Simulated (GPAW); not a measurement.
# Cost against accuracy in the optics of SrCl2

Aim: to see which settings the spectrum of SrCl2 depends on, and what each costs.

Calculated with GPAW 26.7.0; DFT, LDA, plane-wave PAW (GPAW data sets), scalar-relativistic, RPA, optical limit.

Most raw output is cut from this account.

### 1. Starting point

The structure is cubic, space group Fm-3m (No. 225). Conventional cell: a = 6.977 Å, b = 6.977 Å, c = 6.977 Å, α = 90.00°, β = 90.00°, γ = 90.00°. Nearest to Sr lie 8 Cl at 3.02 Å. Cl has 4 Sr at 3.02 Å nearest. Farther neighbours and most contacts between anions are not listed.

As a file:

```xyz
3
Lattice="0.0000 3.4884 3.4884 3.4884 0.0000 3.4884 3.4884 3.4884 0.0000" Properties=species:S:1:pos:R:3 pbc="T T T"
Sr    0.0000    0.0000    0.0000
Cl    5.2325    5.2325    5.2325
Cl    1.7442    1.7442    1.7442
```

### 2. Bands for the response

At the fixed density, many empty bands are solved on the mesh of the response, since the spectrum sums over them.

This step: DFT, LDA, plane-wave PAW (GPAW data sets), scalar-relativistic, bands at fixed density (GPAW 26.7.0).

File nscf.py:

```python
from ase.dft.bandgap import bandgap
from gpaw import GPAW, FermiDirac

calc = GPAW('gs.gpw').fixed_density(kpts={'size': (8, 8, 8), 'gamma': True}, nbands=59, convergence={'bands': 53},
                                    occupations=FermiDirac(0.001), txt='nscf.txt')
print('gap (eV)', bandgap(calc, output=None)[0])
print('direct gap (eV)', bandgap(calc, direct=True, output=None)[0])
print('top band over the Fermi level (eV)', min(calc.get_eigenvalues(kpt=k)[52] for k in range(len(calc.get_ibz_k_points()))) - calc.get_fermi_level())
calc.write('full.gpw', mode='all')
```

Launch:

```bash
$ OMP_NUM_THREADS=1 python nscf.py
```

Run time: 72 s. Hardware: 1 thread of Intel Xeon Platinum 8488C (Sapphire Rapids), shared host; peak memory 0.23 GiB.

This step gave:

| Property | Result |
| --- | --- |
| gap on the k-mesh | 4.883 eV |
| direct gap on the mesh | 5.167 eV |

### 3. Dielectric function, RPA

Local fields let the induced charge screen the field inside the cell, which as a rule lowers ε, most along directions where the density is uneven.

This step: DFT, LDA, plane-wave PAW (GPAW data sets), scalar-relativistic, RPA, optical limit (GPAW 26.7.0).

File df.py:

```python
from gpaw.response.df import DielectricFunction

df = DielectricFunction('full.gpw', frequencies={'type': 'nonlinear', 'domega0': 0.03, 'omega2': 8},
                        ecut=30,
                        eta=0.2,
                        nbands=53,
                        txt='df.txt')
for direction in ['x']:
    df.get_dielectric_function(xc='RPA', direction=direction, filename=f'df_{direction}.csv')
```

Launch:

```bash
$ OMP_NUM_THREADS=1 python df.py
```

Wall time 13 s (1 thread); peak memory 0.24 GiB.

Read-outs, printed or worked out from the files:

| Quantity | Value |
| --- | --- |
| electronic dielectric constant ε∞, mean over x, y and z (by symmetry where fewer were run) | 2.876 |
| main peak of Im epsilon, first axis | 7.368 eV |

Values under the direct gap are tails of Lorentzian lines. The Im ε, E ∥ x by photon energy; read off at these points:

photon energy (eV), Im ε, E ∥ x and a bar:
```
     0.00       0.00 
     0.50       0.00 
     1.00       0.01 
     1.50       0.01 
     2.00       0.02 
     2.50       0.03 
     3.00       0.04 
     3.50       0.05 
     4.00       0.07 
     4.50       0.11 #
     5.00       0.21 #
     5.50       0.57 ###
     6.00       1.08 #######
     6.50       1.81 ###########
     7.00       3.30 ####################
     7.38       4.87 ##############################
     7.50       4.73 #############################
     8.00       4.16 ##########################
     8.50       3.20 ####################
     9.00       2.72 #################
     9.50       2.88 ##################
    10.00       2.34 ##############
    10.50       1.63 ##########
    11.00       1.54 #########
    11.50       1.65 ##########
    12.00       1.44 #########
    12.50       1.39 #########
    13.00       1.45 #########
    13.50       1.03 ######
    14.00       1.13 #######
    14.50       1.12 #######
    15.00       1.19 #######
    15.50       1.05 ######
    16.00       1.30 ########
    16.50       1.15 #######
    17.00       0.91 ######
    17.50       0.84 #####
    18.00       0.97 ######
    18.50       0.85 #####
    19.00       0.77 #####
    19.50       0.70 ####
```

The Im ε, E ∥ x has its highest peak at 7.38 eV. 

### 4. Bootstrap kernel with scissors of 1 eV

A long-range kernel whose strength is iterated with ε.

This step: DFT, LDA, plane-wave PAW (GPAW data sets), scalar-relativistic, linear-response TDDFT with the bootstrap kernel, optical limit (GPAW 26.7.0).

df.py, as its differences from that of step 3:

```diff
@@ -6,4 +6,5 @@
                         nbands=53,
+                        eshift=1,
                         txt='df.txt')
 for direction in ['x']:
-    df.get_dielectric_function(xc='RPA', direction=direction, filename=f'df_{direction}.csv')
+    df.get_dielectric_function(xc='Bootstrap', direction=direction, filename=f'df_{direction}.csv')
```

Launch:

```bash
$ OMP_NUM_THREADS=1 python df.py
```

Wall time 13 s (1 thread); peak memory 0.24 GiB.

This step gave:

```
electronic dielectric constant ε∞, mean over x, y and z (by symmetry where fewer were run) : 3.320
main peak of Im epsilon, first axis                                                        : 7.810 eV
```

The runs together. The Im ε by photon energy; read off at these points:

```
photon energy (eV)  base run  bootstrap kernel with scissors of 1 eV
              0.00         0                                       0
              0.50   0.00463                                 0.00588
              1.00   0.00949                                  0.0121
              1.50    0.0149                                  0.0188
              2.00    0.0211                                  0.0266
              2.50    0.0288                                  0.0360
              3.00    0.0387                                  0.0478
              3.50    0.0525                                  0.0635
              4.00    0.0735                                  0.0856
              4.50     0.110                                   0.119
              5.00     0.207                                   0.175
              5.50     0.567                                   0.288
              6.00      1.08                                   0.629
              6.50      1.81                                    2.20
              7.00      3.30                                    4.57
              7.38      4.87                                    6.66
              7.50      4.73                                    7.02
              7.79      4.56                                    8.92
              8.00      4.16                                    8.79
              8.50      3.20                                    4.99
              9.00      2.72                                    3.51
              9.50      2.88                                    2.64
             10.00      2.34                                    2.59
             10.50      1.63                                    2.36
             11.00      1.54                                    1.75
             11.50      1.65                                    1.38
             12.00      1.44                                    1.40
             12.50      1.39                                    1.51
             13.00      1.45                                    1.37
             13.50      1.03                                    1.32
             14.00      1.13                                    1.29
             14.50      1.12                                   0.949
             15.00      1.19                                    1.10
             15.50      1.05                                    1.11
             16.00      1.30                                    1.16
             16.50      1.15                                    1.05
             17.00     0.914                                    1.22
             17.50     0.840                                   0.981
             18.00     0.971                                   0.812
             18.50     0.848                                   0.787
             19.00     0.773                                   0.879
             19.50     0.697                                   0.747
```

ε∞ goes from 2.88 to 3.32 and the main peak goes from 7.37 to 7.81 eV, at about the same cost with the bands' step included (this step alone took 13 s, against 13 s). Kernel and scissors change together here, so their effects are mixed.

### 5. ALDA kernel

ALDA on top of RPA lets exchange and correlation respond too.

This step: DFT, LDA, plane-wave PAW (GPAW data sets), scalar-relativistic, linear-response TDDFT with the ALDA kernel, optical limit (GPAW 26.7.0).

File df.py:

```python
from gpaw.response.df import DielectricFunction

df = DielectricFunction('full.gpw', frequencies={'type': 'nonlinear', 'domega0': 0.03, 'omega2': 8},
                        ecut=30,
                        eta=0.2,
                        nbands=53,
                        txt='df.txt')
for direction in ['x']:
    df.get_dielectric_function(xc='ALDA', direction=direction, filename=f'df_{direction}.csv')
```

Launch:

```bash
$ OMP_NUM_THREADS=1 python df.py
```

The job ended after 14 s (1 thread; peak memory 0.47 GiB).

This step gave:

```
electronic dielectric constant ε∞, mean over x, y and z (by symmetry where fewer were run) : 3.020
main peak of Im epsilon, first axis                                                        : 7.350 eV
```

The runs together. The Im ε by photon energy; read off at these points:

| photon energy (eV) | base run | ALDA kernel |
| --- | --- | --- |
| 0.00 | 0 | 0 |
| 0.50 | 0.00463 | 0.00491 |
| 1.00 | 0.00949 | 0.0101 |
| 1.50 | 0.0149 | 0.0158 |
| 2.00 | 0.0211 | 0.0224 |
| 2.50 | 0.0288 | 0.0305 |
| 3.00 | 0.0387 | 0.0410 |
| 3.50 | 0.0525 | 0.0554 |
| 4.00 | 0.0735 | 0.0773 |
| 4.50 | 0.110 | 0.116 |
| 5.00 | 0.207 | 0.214 |
| 5.50 | 0.567 | 0.578 |
| 6.00 | 1.08 | 1.10 |
| 6.50 | 1.81 | 1.90 |
| 7.00 | 3.30 | 3.56 |
| 7.32 | 4.84 | 5.18 |
| 7.38 | 4.87 | 5.18 |
| 7.50 | 4.73 | 4.99 |
| 8.00 | 4.16 | 4.27 |
| 8.50 | 3.20 | 3.27 |
| 9.00 | 2.72 | 2.83 |
| 9.50 | 2.88 | 2.99 |
| 10.00 | 2.34 | 2.41 |
| 10.50 | 1.63 | 1.78 |
| 11.00 | 1.54 | 1.77 |
| 11.50 | 1.65 | 2.01 |
| 12.00 | 1.44 | 1.84 |
| 12.50 | 1.39 | 1.80 |
| 13.00 | 1.45 | 1.76 |
| 13.50 | 1.03 | 1.25 |
| 14.00 | 1.13 | 1.40 |
| 14.50 | 1.12 | 1.39 |
| 15.00 | 1.19 | 1.46 |
| 15.50 | 1.05 | 1.29 |
| 16.00 | 1.30 | 1.48 |
| 16.50 | 1.15 | 1.22 |
| 17.00 | 0.914 | 0.986 |
| 17.50 | 0.840 | 0.962 |
| 18.00 | 0.971 | 1.09 |
| 18.50 | 0.848 | 1.04 |
| 19.00 | 0.773 | 0.936 |
| 19.50 | 0.697 | 0.872 |

ε∞ goes from 2.88 to 3.02 and the main peak goes from 7.37 to 7.35 eV, at about the same cost with the bands' step included (this step alone took 14 s, against 13 s).

The Im ε (base run) has its highest peak at 7.38 eV. 

### 6. Long-range kernel, α = 0.2 with scissors of 0.5 eV

A model kernel that shifts strength to the edge, as excitons do.

This step: DFT, LDA, plane-wave PAW (GPAW data sets), scalar-relativistic, linear-response TDDFT with the long-range kernel, α = 0.2, optical limit (GPAW 26.7.0).

df.py, as its differences from that of step 5:

```diff
@@ -6,4 +6,5 @@
                         nbands=53,
+                        eshift=0.5,
                         txt='df.txt')
 for direction in ['x']:
-    df.get_dielectric_function(xc='ALDA', direction=direction, filename=f'df_{direction}.csv')
+    df.get_dielectric_function(xc='LR0.2', direction=direction, filename=f'df_{direction}.csv')
```

Launch:

```bash
$ OMP_NUM_THREADS=1 python df.py
```

Wall time 14 s (1 thread); peak memory 0.24 GiB.

Read-outs, printed or worked out from the files:

| Quantity | Value |
| --- | --- |
| electronic dielectric constant ε∞, mean over x, y and z (by symmetry where fewer were run) | 2.845 |
| main peak of Im epsilon, first axis | 7.834 eV |

The runs together. Table of Im ε by photon energy; read off at these points:

```
photon energy (eV)  base run  long-range kernel, α = 0.2 with scissors of 0.5 eV
               0.0         0                                                   0
               1.0   0.00949                                             0.00838
               2.0    0.0211                                              0.0184
               3.0    0.0387                                              0.0327
               4.0    0.0735                                              0.0581
               5.0     0.207                                               0.122
               6.0      1.08                                               0.637
               7.0      3.30                                                2.06
               7.4      4.85                                                3.35
               7.8      4.55                                                5.29
               8.0      4.16                                                5.05
               9.0      2.72                                                3.20
              10.0      2.34                                                2.87
              11.0      1.54                                                1.62
              12.0      1.44                                                1.64
              13.0      1.45                                                1.39
              14.0      1.13                                                1.03
              15.0      1.19                                                1.13
              16.0      1.30                                                1.06
              17.0     0.914                                                1.14
              18.0     0.971                                               0.843
              19.0     0.773                                               0.846
```

ε∞ goes from 2.88 to 2.84 and the main peak goes from 7.37 to 7.83 eV, at about the same cost with the bands' step included (this step alone took 14 s, against 13 s). Kernel and scissors change together here, so their effects are mixed.

### 7. Cost and result

Times include the step that made the bands; memory is that of the last step alone.

Times are for 1 thread of Intel Xeon Platinum 8488C (Sapphire Rapids), shared host. The series side by side:

```csv
no.,run,"electronic dielectric constant ε∞, mean over x, y and z (by symmetry where fewer were run)","main peak of Im epsilon, first axis (eV)",time,memory (GiB)
1,"dielectric function, RPA",2.876,7.368,85 s,0.24
2,bootstrap kernel with scissors of 1 eV,3.320,7.810,84 s,0.24
3,ALDA kernel,3.020,7.350,86 s,0.47
4,"long-range kernel, α = 0.2 with scissors of 0.5 eV",2.845,7.834,85 s,0.24
```

### 8. What came out

```json
{
  "electronic dielectric constant ε∞, mean over x, y and z (by symmetry where fewer were run) (RPA)": "2.88",
  "main peak of Im epsilon, first axis": "7.37 eV"
}
```

**Reading.** ε∞ moves most in “bootstrap kernel with scissors of 1 eV” (+15 %), “ALDA kernel” (+5 %) and “long-range kernel, α = 0.2 with scissors of 0.5 eV” (-1 %). On the mesh the gap is 4.88 eV and the least direct gap 5.17 eV, so on this mesh the band edges lie at different points. Across the runs of step 7 the electronic dielectric constant ε∞, mean over x, y and z (by symmetry where fewer were run) runs from 2.84 (long-range kernel, α = 0.2 with scissors of 0.5 eV) to 3.32 (bootstrap kernel with scissors of 1 eV). In the base spectrum excitons and phonon-assisted transitions are missing; LDA gaps are as a rule too small, which pulls the onset down and ε∞ up. Long-range and bootstrap kernels model the attraction of electron and hole only roughly. The sum runs over mesh points, so small or evenly spaced maxima can still be ripples of the mesh.

[Machine, clock and banner lines and Python warnings are left out of the logs.]

[Logs are printed without paths, hosts, clocks, repeated set-up lines and the standing remarks that a program may print on its own settings, such as how far it seeks lower states.]

[Hosts, paths, dates, database ids (printed as entryN), source tags and the programs' standing remarks are cut or masked in the printed files.]
